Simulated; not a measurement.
# From PBE to G0W0: YF3 (Pnma), part 2 of 2

How far does one-shot GW move the PBE gap of YF3 (Pnma)?

PBE, then G0W0 on it, plane waves, PAW. Known limits of the many-body steps: finite bands, screening cutoff and k mesh; no spin-orbit coupling in G0W0.

So far. Step 2 (Bands along the symmetry lines): Over mesh and path the gap is 7.892 eV, direct, at k = (0.000, 0.000, 0.500). The pressure in this cell is 4 GPa; the cell is kept.

In doubt: masses and optical values from hybrid runs of this build are listed as unsure (in some of the runs), which bears on the screening that GW takes from such a start.

### Step 3. G0W0 on the 2×2×4 mesh

G0W0 replaces the xc potential by a self-energy built once from the orbitals of the start. Levels are corrected in the window of bands that the input names, at points of the mesh.

This step: G0W0 on PBE, plane waves, PAW.

input.yaml reads:

```yaml
crystal:
  lattice:
    - [6.3537, 0.0, 0.0]
    - [0.0, 6.8545, 0.0]
    - [0.0, 0.0, 4.3953]
  atoms:
    - { symbol: "Y", position: [0.3673, 0.25, 0.0591] }
    - { symbol: "Y", position: [0.1327, 0.75, 0.5591] }
    - { symbol: "Y", position: [0.8673, 0.25, 0.4409] }
    - { symbol: "Y", position: [0.6327, 0.75, 0.9409] }
    - { symbol: F, position: [0.5227, 0.25, 0.591] }
    - { symbol: F, position: [0.9773, 0.75, 0.091] }
    - { symbol: F, position: [0.0227, 0.25, 0.909] }
    - { symbol: F, position: [0.4773, 0.75, 0.409] }
    - { symbol: F, position: [0.1652, 0.0643, 0.3755] }
    - { symbol: F, position: [0.3348, 0.9357, 0.8755] }
    - { symbol: F, position: [0.6652, 0.4357, 0.1245] }
    - { symbol: F, position: [0.8348, 0.5643, 0.6245] }
    - { symbol: F, position: [0.8348, 0.9357, 0.6245] }
    - { symbol: F, position: [0.6652, 0.0643, 0.1245] }
    - { symbol: F, position: [0.3348, 0.5643, 0.8755] }
    - { symbol: F, position: [0.1652, 0.4357, 0.3755] }
kpoints:
  mp_grid: { grid: [2, 2, 4] }
hamiltonian:
  xc: pbe
scf:
  occupations: { method: fixed }
gw:
  n_empty_bands: 798
  ecut_chi: 150.0
  qp_bands: [v4, c4]
  qp_kpoints: band_edges
  screening: { model: contour_deformation }
```

Command:

```sh
> dft run input.yaml --threads 3 --pin off --max-ram 64512MiB --backend cuda --events-out ev --progress --plain --runs-dir out --devices 1 --max-vram 24GiB  # rebuilt from the run's record
```

Numbers of over 12 decimals in the logs are rounded to 6 here.

Output:

```text
GPUs: using 1 of 1 available (devices: 1).
[...]
GPU FFT provider: cuFFT
GPU libraries: cuBLAS 13.8.2, cuFFT 12.4.0, cuSOLVER 12.3.4
Crystal: 16 atoms, lattice volume = 191.422 Å³
Basis set: ecut = 420 eV, 3753 PW (Γ)
Bands: 80, of which v1, the nominal top of the filled ones, is band 64 counted from 1 (63 counted from 0)
Symmetry: 8 space group operations
[...]
k-points: 12 of 16
[...]
GPU buffer pool allocated for 64800 grid points (all kernels)
[...]
SCF iter   1: F=—  HF=-25127.443536 eV  |F-HF|=—  |Δ(HF+E_count)|=         —  Δρ=1.39e-3  dr2=9.56e-4  ethr=1.77e-3  ⟨swp⟩=4.8  Hψ=3106  notcnv=0  defer=157
[...]
SCF iter   6: F=-25127.449351 eV  HF=-25127.449351 eV  |F-HF|=1.33e-8  |Δ(HF+E_count)|=   2.84e-7  Δρ=4.42e-6  dr2=3.67e-8  ethr=7.81e-11  ⟨swp⟩=9.6  Hψ=3178  notcnv=0
SCF 1 converged in 6 iterations: F = -25127.449351 eV  dr2 = 3.67e-8
[...]
NSCF: frozen V_eff on 12 k-points
the band table was solved once the SCF had ended and its energy, with any forces and stress, was formed, with the checks that follow a solve (3427 applications of the Hamiltonian). They found nothing against the state; the energy, forces and stress were not computed again (output.eigenvalues in the input reference)
[...]
G₀W₀ screening: q 1/12
[... further progress lines ...]
SCF converged after 6 iterations
Free energy (F): -25127.449351 eV
[...]
Internal energy: -25127.449351 eV  (E = F + TS)
E sigma→0 (E₀):  -25127.449351 eV
Fermi energy:    5.538517 eV
[...]
--- Band table (eV; the first three rows and the last of 12) ---
  k-point 0: bands = [... 60 lower, 5.3843, 5.4352, 5.4455, 5.4815, 13.4820, 13.7727, 13.8203, 13.9275, ... 12 higher]
  k-point 1: bands = [... 60 lower, 5.1796, 5.2794, 5.4843, 5.4945, 13.5713, 13.7614, 13.8202, 13.9170, ... 12 higher]
  k-point 2: bands = [... 60 lower, 5.1188, 5.1188, 5.5385, 5.5385, 13.4309, 13.4309, 13.8681, 13.8681, ... 12 higher]
  k-point 11: bands = [... 60 lower, 5.3248, 5.3248, 5.3248, 5.3248, 13.7585, 13.7585, 13.7585, 13.7585, ... 12 higher]
--- G₀W₀: contour deformation, 5 samples at zero and on the imaginary axis and 0 off it, 16 q-points, 798 empty bands' worth ---
  eigenvalues of the whole cell's RPA ε∞ on this k-mesh (on a slab, of 1 + 4πα/V) = 2.5378, 2.5943, 2.6720; static W/v taken at q = 0 is 0.382652
  bands read: the sum over 862 bands ends inside a degenerate multiplet in 3 slots, whose members it reads at an even weight; the widest, k=9: bands 861 to 864 (counted from 1) at 2/4 each
  gw.qp_kpoints: band_edges: 12 of 12 stored k-points solved, in 1 pass; an edge of the gap read off the rows below is read off those points alone
    ik  band        ε_KS         Σx   Σc(E_QP)       V_xc       Z   E_QP_lin       E_QP  E_QP is
     0    61      5.3843   -32.1103     6.0219   -24.1154  0.7839     3.3688     3.4112  root
     0    62      5.4352   -32.3057     5.8782   -24.5206  0.7867     3.4908     3.5284  root
     0    63      5.4455   -32.3550     6.0404   -24.3618  0.7853     3.4522     3.4927  root
     0    64      5.4815   -32.3282     5.8208   -24.6325  0.7882     3.5713     3.6066  root
     0    65     13.4820    -8.1495    -4.2540   -13.7670  0.8604    14.8572    14.8455  root
     0    66     13.7727    -9.5689    -4.6074   -15.9314  0.8492    15.5501    15.5277  root
     0    67     13.8203   -10.5533    -4.4991   -16.8465  0.8487    15.6367    15.6143  root
     0    68     13.9275   -10.8478    -4.4497   -17.1152  0.8438    15.7695    15.7452  root
     1    61      5.1796   -31.9140     6.0272   -23.8918  0.7843     3.1409     3.1846  root
     1    62      5.2794   -32.0850     5.9001   -24.2423  0.7859     3.2967     3.3367  root
     1    63      5.4843   -32.2767     6.0159   -24.3100  0.7844     3.4927     3.5335  root
     1    64      5.4945   -32.3571     6.0222   -24.3888  0.7852     3.5083     3.5484  root
     1    65     13.5713    -9.4769    -4.5153   -15.6900  0.8498    15.2897    15.2691  root
     1    66     13.7614    -9.1733    -4.6865   -15.5923  0.8488    15.5163    15.4938  root
     1    67     13.8202    -9.7518    -4.5771   -16.0891  0.8485    15.6029    15.5804  root
     1    68     13.9170    -9.8456    -4.5596   -16.1552  0.8475    15.6896    15.6670  root
     2    61      5.1188   -31.9873     5.8329   -24.2233  0.7872     3.1489     3.1876  root
     2    62      5.1188   -31.9873     5.8329   -24.2233  0.7872     3.1489     3.1876  root
     2    63      5.5385   -32.3561     6.0486   -24.3531  0.7844     3.5431     3.5841  root
     2    64      5.5385   -32.3561     6.0486   -24.3531  0.7844     3.5431     3.5841  root
     2    65     13.4309    -9.2753    -4.6038   -15.6020  0.8509    15.1749    15.1538  root
     2    66     13.4309    -9.2753    -4.6038   -15.6020  0.8509    15.1749    15.1538  root
     2    67     13.8681   -10.1197    -4.5916   -16.5060  0.8470    15.6863    15.6627  root
     2    68     13.8681   -10.1197    -4.5916   -16.5060  0.8470    15.6863    15.6627  root
     3    61      5.2955   -32.0990     5.9910   -24.1473  0.7854     3.2938     3.3349  root
     3    62      5.2955   -32.0990     5.9910   -24.1473  0.7854     3.2938     3.3349  root
     3    63      5.3768   -32.2240     5.8908   -24.4214  0.7866     3.4271     3.4649  root
     3    64      5.3768   -32.2240     5.8908   -24.4214  0.7866     3.4271     3.4649  root
     3    65     13.6680    -9.3524    -4.6055   -15.6705  0.8515    15.4015    15.3807  root
     3    66     13.6680    -9.3524    -4.6055   -15.6705  0.8515    15.4015    15.3807  root
     3    67     13.8659    -9.0611    -4.6160   -15.3600  0.8506    15.5695    15.5488  root
     3    68     13.8659    -9.0611    -4.6160   -15.3600  0.8506    15.5695    15.5488  root
     4    61      5.3215   -32.1016     6.0025   -24.1312  0.7845     3.3118     3.3537  root
     4    62      5.3215   -32.1016     6.0025   -24.1312  0.7845     3.3118     3.3537  root
     4    63      5.3908   -32.1631     5.9654   -24.2546  0.7853     3.4075     3.4477  root
     4    64      5.3908   -32.1631     5.9654   -24.2546  0.7853     3.4075     3.4477  root
     4    65     13.6920    -9.2197    -4.6278   -15.5646  0.8500    15.4307    15.4092  root
     4    66     13.6920    -9.2197    -4.6278   -15.5646  0.8500    15.4307    15.4092  root
     4    67     13.8381    -9.4092    -4.6333   -15.7829  0.8496    15.6007    15.5785  root
     4    68     13.8381    -9.4092    -4.6333   -15.7829  0.8496    15.6007    15.5785  root
[...]
10    65     13.8491   -10.0988    -4.5886   -16.4807  0.8465    15.6662    15.6424  root
    10    66     13.8491   -10.0988    -4.5886   -16.4807  0.8465    15.6662    15.6424  root
    10    67     13.8491   -10.0988    -4.5886   -16.4807  0.8465    15.6662    15.6424  root
    10    68     13.8491   -10.0988    -4.5886   -16.4807  0.8465    15.6662    15.6424  root
    11    61      5.3248   -32.0566     6.0281   -24.0509  0.7839     3.3044     3.3472  root
    11    62      5.3248   -32.0566     6.0281   -24.0509  0.7839     3.3044     3.3472  root
    11    63      5.3248   -32.0566     6.0281   -24.0509  0.7839     3.3044     3.3472  root
    11    64      5.3248   -32.0566     6.0281   -24.0509  0.7839     3.3044     3.3472  root
    11    65     13.7585   -10.0171    -4.5853   -16.3905  0.8467    15.5701    15.5465  root
    11    66     13.7585   -10.0171    -4.5853   -16.3905  0.8467    15.5701    15.5465  root
    11    67     13.7585   -10.0171    -4.5853   -16.3905  0.8467    15.5701    15.5465  root
    11    68     13.7585   -10.0171    -4.5853   -16.3905  0.8467    15.5701    15.5465  root
```

Wall time 23 s (1 × NVIDIA H100 80GB HBM3 (shared by 3 runs) with 3 threads of AMD EPYC 7R13 (Zen 3), shared host); peak memory 2.5 GiB.

Numbers from this step:

```
bands summed                                    : 862
RPA ε∞ on this mesh (eigenvalues)               : 2.538, 2.594, 2.672
plane waves in the screening matrix             : 793
q-points in the mesh                            : 16
G0W0 gap over the corrected points              : 11.24 eV
k of the valence top                            : 0, 0, 0
k of the conduction bottom                      : 0, 0, 0
starting gap on the mesh                        : 7.892 eV
Z at the valence top                            : 0.7882
Z at the conduction bottom                      : 0.8604
least direct G0W0 gap over the corrected points : 11.24 eV
```

Over all 12 irreducible mesh points the G0W0 gap is 11.239 eV, direct, at k = Γ. The PBE gap of this run on the mesh is 7.892 eV. Other states bound it: the two that bound the G0W0 gap lie 8.000 eV apart in PBE, so state for state the correction is 11.239 − 8.000 = +3.239 eV, while gap against gap it is 11.239 − 7.892 = +3.347 eV. The start of this run differs from the step before in mesh (4×4×6 and 2×2×4).

Labels follow the order of the start: v1 is the top filled band, c1 the lowest empty one; levels that stay degenerate share a row, the window can cut a multiplet, doubted levels are not marked in this list, bands outside the window were not corrected, and the list may be a part of the corrected levels. Levels before and after the correction, in eV, zero at the valence-band top of each column:

|  | conduction bottom | valence top |
| --- | --- | --- |
| Kohn-Sham | 7.89 | 0.00 |
| G0W0 | 11.24 | 0.00 |

|  | level | occupation | energy (eV) |
| --- | --- | --- | --- |
| Kohn-Sham | Γ v4 | 2 | -0.154 |
| Kohn-Sham | Γ v3 | 2 | -0.103 |
| Kohn-Sham | Γ v2 | 2 | -0.093 |
| Kohn-Sham | Γ v1 | 2 | -0.057 |
| Kohn-Sham | Γ c1 | 0 | 7.943 |
| Kohn-Sham | Γ c2 | 0 | 8.234 |
| Kohn-Sham | Γ c3 | 0 | 8.282 |
| Kohn-Sham | Γ c4 | 0 | 8.389 |
| G0W0 | Γ v4 | 2 | -0.195 |
| G0W0 | Γ v3 | 2 | -0.078 |
| G0W0 | Γ v2 | 2 | -0.114 |
| G0W0 | Γ v1 | 2 | 0.000 |
| G0W0 | Γ c1 | 0 | 11.239 |
| G0W0 | Γ c2 | 0 | 11.921 |
| G0W0 | Γ c3 | 0 | 12.008 |
| G0W0 | Γ c4 | 0 | 12.139 |

The parts of the quasiparticle energy for the two states that bound the G0W0 gap, in eV on the run's own scale (QP = start + Σx + Σc − Vxc, with Σc at the quasiparticle energy):

| edge | k | band | start | Σx | Σc | Vxc | Z | QP |
| --- | --- | --- | --- | --- | --- | --- | --- | --- |
| valence top | Γ | 64 | 5.481 | −32.328 | 5.821 | −24.633 | 0.788 | 3.607 |
| conduction bottom | Γ | 65 | 13.482 | −8.149 | −4.254 | −13.767 | 0.860 | 14.845 |

### Step 4. Spin-orbit coupling

This run has two-component orbitals with spin-orbit coupling.

This step: DFT, PBE with spin-orbit coupling, plane waves, PAW.

input.yaml, the sections that differ from step 3:

```yaml
kpoints:
  mp_grid: { grid: [4, 4, 6] }
  band_path:
    path:
      - [0.0, 0.0, 0.0]
      - [0.5, 0.0, 0.0]
      - [0.5, 0.5, 0.0]
      - [0.0, 0.5, 0.0]
      - [0.0, 0.0, 0.5]
      - [0.5, 0.0, 0.5]
      - [0.5, 0.5, 0.5]
      - [0.0, 0.5, 0.5]
    npoints: 1
scf:
  occupations: { method: fixed }
  n_extra_bands: 18
magnetization:
  noncollinear: true
  spin_orbit: true
output:
  forces: true
  stress: true
  eigenvalues: true
  write_density: true
  write_potential: true
  elf: true
  volumetric_format: npy
# crystal, hamiltonian: as in step 3
# gw: removed
```

Output:

```text
[...]
GPUs: using 1 of 1 available (devices: 1).
[...]
non-collinear run that drives no moment, with spin-orbit: no starting moment large enough to seed its density (crystal.atoms[].spin), no starting occupations that ask for one, no magnetisation constraint and no magnetic field, so the semilocal B_xc is pinned to zero
[...]
GPU FFT provider: cuFFT
GPU libraries: cuBLAS 13.8.2, cuFFT 12.4.0, cuSOLVER 12.3.4
Crystal: 16 atoms, lattice volume = 191.422 Å³
Basis set: ecut = 420 eV, 3753 PW (Γ), exchange–correlation on 90×96×60 points (8 copies of the dense FFT grid, shifted against one another)
Bands: 146, of which v1, the nominal top of the filled ones, is band 128 counted from 1 (127 counted from 0)
Symmetry: 8 space group operations + 8 with time reversal
[...]
k-points: 36 of 96
Projection manifold: j_resolved (fully-relativistic pseudo-atomic orbitals)
[...]
GPU buffer pool allocated for 64800 grid points (all kernels)
[...]
SCF iter   1: F=—  HF=-25134.879882 eV  |F-HF|=—  |Δ(HF+E_count)|=         —  Δρ=8.97e-2  dr2=1.50e1  dr2_m=0.00e0 (ungated)  ethr=3.10e-3  |M|=0.00e0 ∫|m|=0.00e0 μB  |m|>n=0.0e0 m-floor=0.0e0 τ_xc=0.0e0  β_m=0.30  ⟨swp⟩=5.0  Hψ=10544  notcnv=0  defer=410
[...]
spin=Noncollinear: Resta preconditioning applied to the charge; magnetization (m_x, m_y, m_z) channels mix plain (no charge-response kernel on spin).
[...]
site 15: m = (+0.0000, +0.0000, +0.0000) μB, |m| = 0.0000 μB  (R = 0.94 Å)
Free energy (F): -25130.380807 eV
[...]
Internal energy: -25130.380807 eV  (E = F + TS)
E sigma→0 (E₀):  -25130.380807 eV
Fermi energy:    5.539176 eV
[...]
--- Forces (eV/Å), atoms counted from 1 ---
  atom   1  Y      0.06379486     0.00000000    -0.02847871
  atom   2  Y     -0.06379486     0.00000000    -0.02847871
  atom   3  Y      0.06379486     0.00000000     0.02847871
  atom   4  Y     -0.06379486     0.00000000     0.02847871
  atom   5  F     -0.02032501    -0.00000000     0.03490256
  atom   6  F      0.02032501    -0.00000000     0.03490256
  atom   7  F     -0.02032501     0.00000000    -0.03490256
  atom   8  F      0.02032501     0.00000000    -0.03490256
[...]
atom  13  F      0.02213642     0.10939052    -0.05730779
  atom  14  F     -0.02213642    -0.10939052    -0.05730779
  atom  15  F      0.02213642    -0.10939052     0.05730779
  atom  16  F     -0.02213642     0.10939052     0.05730779
  max |Σ_I F_I| component: 1.39e-17 eV/Å
--- Stress (GPa, compression-positive) ---
        4.019163       0.000000       0.000000
        0.000000       4.661325       0.000000
        0.000000       0.000000       4.331549
  P = ⅓ Tr σ = 4.3373 GPa (43.373 kbar)
--- Band table (eV; the first three rows and the last of 36) ---
  k-point 0: bands = [... 124 lower, 5.4465, 5.4465, 5.4931, 5.4931, 13.4827, 13.4827, 13.7614, 13.7614, ... 14 higher]
  k-point 1: bands = [... 124 lower, 5.4637, 5.4637, 5.4819, 5.4819, 13.5863, 13.5863, 13.7857, 13.7857, ... 14 higher]
  k-point 2: bands = [... 124 lower, 5.5056, 5.5056, 5.5122, 5.5122, 13.5028, 13.5028, 13.6053, 13.6053, ... 14 higher]
  k-point 35: bands = [... 124 lower, 5.3288, 5.3288, 5.3288, 5.3288, 13.7490, 13.7490, 13.7490, 13.7490, ... 14 higher]
[key lines of the parts left out:]
SCF converged after 9 iterations
Magnetization: |M| = 0.0000 μB,  M = (+0.0000, +0.0000, +0.0000) μB
```

Elapsed: 9.7 s, on 1 × NVIDIA H100 80GB HBM3 (shared by 3 runs) with 3 threads; peak memory 1.8 GiB.

This step gave:

```
pressure             : 4.337 GPa
gap                  : 7.892 eV
valence top at       : Z
conduction bottom at : Z
least direct gap     : 7.892 eV
```

Over mesh and listed points the gap is 7.892 eV, direct, at k = (0.000, 0.000, 0.500). The pressure in this cell is 4 GPa; the cell is kept. PBE+SOC against PBE: 7.892 − 7.892 = +0.000 eV, with the same mesh, set of files (read in its fully relativistic form for the spin-orbit run) and cutoff, and both edges at the same k points. The spin-orbit run sees mesh and listed points alone, so its gap is an upper bound: the coupling can move an edge off these points, and the change over the zone, its sign included where it is small, is not known.

### Step 5. The runs together

Each gap is the least one over the points named; times are wall times on shared hosts, not benchmarks. A G0W0 time includes the run's own self-consistent start. Runs with listed points see these and the mesh alone, so an edge that moves elsewhere is missed. Rows marked * are further runs, not shown as steps, whose inputs differ from the G0W0 step on the same start in the columns given; solver thresholds can differ too.

| level | mesh | files, cutoff | bands summed, screening | points | gap (eV) | valence top | conduction bottom | least direct gap (eV) | time |
| --- | --- | --- | --- | --- | --- | --- | --- | --- | --- |
| PBE | 4×4×6 | soft_2 PAW, 420 eV | - | mesh and path | 7.892 | (0.000, 0.000, 0.500) | (0.000, 0.000, 0.500) | 7.892 | 6.4 s |
| PBE+SOC | 4×4×6 | soft_2 PAW, 420 eV | - | mesh and listed points | 7.892 | (0.000, 0.000, 0.500) | (0.000, 0.000, 0.500) | 7.892 | 9.7 s |
| G0W0@PBE* | 2×2×4 | soft_2 PAW, 420 eV | 346, 75 eV | all 12 irreducible mesh points | 11.276 | Γ | Γ | 11.276 | 11 s |
| G0W0@PBE | 2×2×4 | soft_2 PAW, 420 eV | 862, 150 eV | all 12 irreducible mesh points | 11.239 | Γ | Γ | 11.239 | 23 s |
| G0W0@PBE* | 2×2×4 | soft_2 PAW, 420 eV | 862, 150 eV, plasmon pole | all 12 irreducible mesh points | 11.253 | Γ | Γ | 11.253 | 54 s |

### Step 6. Outcome

```json
{
  "PBE gap over mesh and path": "7.892 eV, direct, at k = (0.000, 0.000, 0.500)",
  "G0W0@PBE gap over all 12 irreducible mesh points": "11.239 eV, direct, at k = Γ",
  "PBE+SOC gap over mesh and listed points": "7.892 eV",
  "GW settings": "2×2×4 mesh, 798 empty bands, screening to 150 eV",
  "known limits": "finite bands, screening cutoff and k mesh; no spin-orbit coupling in G0W0"
}
```

Over all 12 irreducible mesh points the G0W0 gap is 11.239 eV, direct, at k = Γ. The PBE gap of this run on the mesh is 7.892 eV. Other states bound it: the two that bound the G0W0 gap lie 8.000 eV apart in PBE, so state for state the correction is 11.239 − 8.000 = +3.239 eV, while gap against gap it is 11.239 − 7.892 = +3.347 eV. The valence state moves by 3.607 − 5.481 = −1.874 eV and the conduction state by 14.845 − 13.482 = +1.363 eV, on the run's own scale; with 346 bands the edge states move by −1.747 and +1.529 eV, so the split between the edges depends on the bands and cutoff. Both edges that PBE shows over mesh and path lie at k points where levels were corrected. G0W0 has the valence top and conduction bottom at another k point than that. Levels at other points were not corrected, so a lower G0W0 gap elsewhere in the zone is not ruled out. From 346 bands and 75 eV to 862 bands and 150 eV the gap moves by 11.239 − 11.276 = −0.037 eV; bands and screening cutoff rise together, so their parts are not told apart. Two runs can't test a law of convergence, so the limit is not known. With the plasmon pole model in place of the contour deformation model and all else as in the G0W0@PBE row with 862 bands, the gap differs by 11.253 − 11.239 = +0.014 eV. G0W0 on other starts in this series, not shown as steps and not all at these settings: 12.160 eV on HSE06 (2×2×4, soft_2 PAW, 862 bands, 150 eV) and 11.219 eV on LDA (2×2×4, soft_2 PAW, 862 bands, 150 eV). PBE+SOC against PBE: 7.892 − 7.892 = +0.000 eV, with the same mesh, set of files (read in its fully relativistic form for the spin-orbit run) and cutoff, and both edges at the same k points. The spin-orbit run sees mesh and listed points alone, so its gap is an upper bound: the coupling can move an edge off these points, and the change over the zone, its sign included where it is small, is not known. What spin-orbit coupling does to the G0W0 levels was not computed, so no sum with the G0W0 gap is formed. The G0W0 runs are scalar-relativistic. No pair of G0W0 runs that differ in the mesh alone is shown (2×2×4 is a supercell whose nearest images lie 13 Å apart), so the error from the mesh is not known here. G0W0 is shown with one set of atomic data (soft_2 PAW), so the error from the files is not known here.

[Paths, hosts, dates, memory and timing lines, banners, echoed tables and standing remarks are left out of the program output.]

[Logs are printed without paths, hosts, clocks, repeated set-up lines and the standing remarks that a program may print on its own settings, such as how far it seeks lower states.]

[Runs of the session that timed out or met a known fault of the program may be left out.]

[Cells called generated may have been cut or substituted from an entry of the Crystallography Open Database or the Materials Project.]

[Hosts, paths, dates, database ids (printed as entryN), source tags and the programs' standing remarks are cut or masked in the printed files.]

[Where an RPA ε∞ is given, it is that of the G0W0 mesh and is not shown converged in it. Names of k-points follow the symmetry that the program found, which can be lower than the space group named. Band edges on a path are those of the sampled points; other points can move an edge, and change direct to indirect where valleys lie close.]

[Hybrid gaps are those of their k-mesh and are not shown converged in it.]
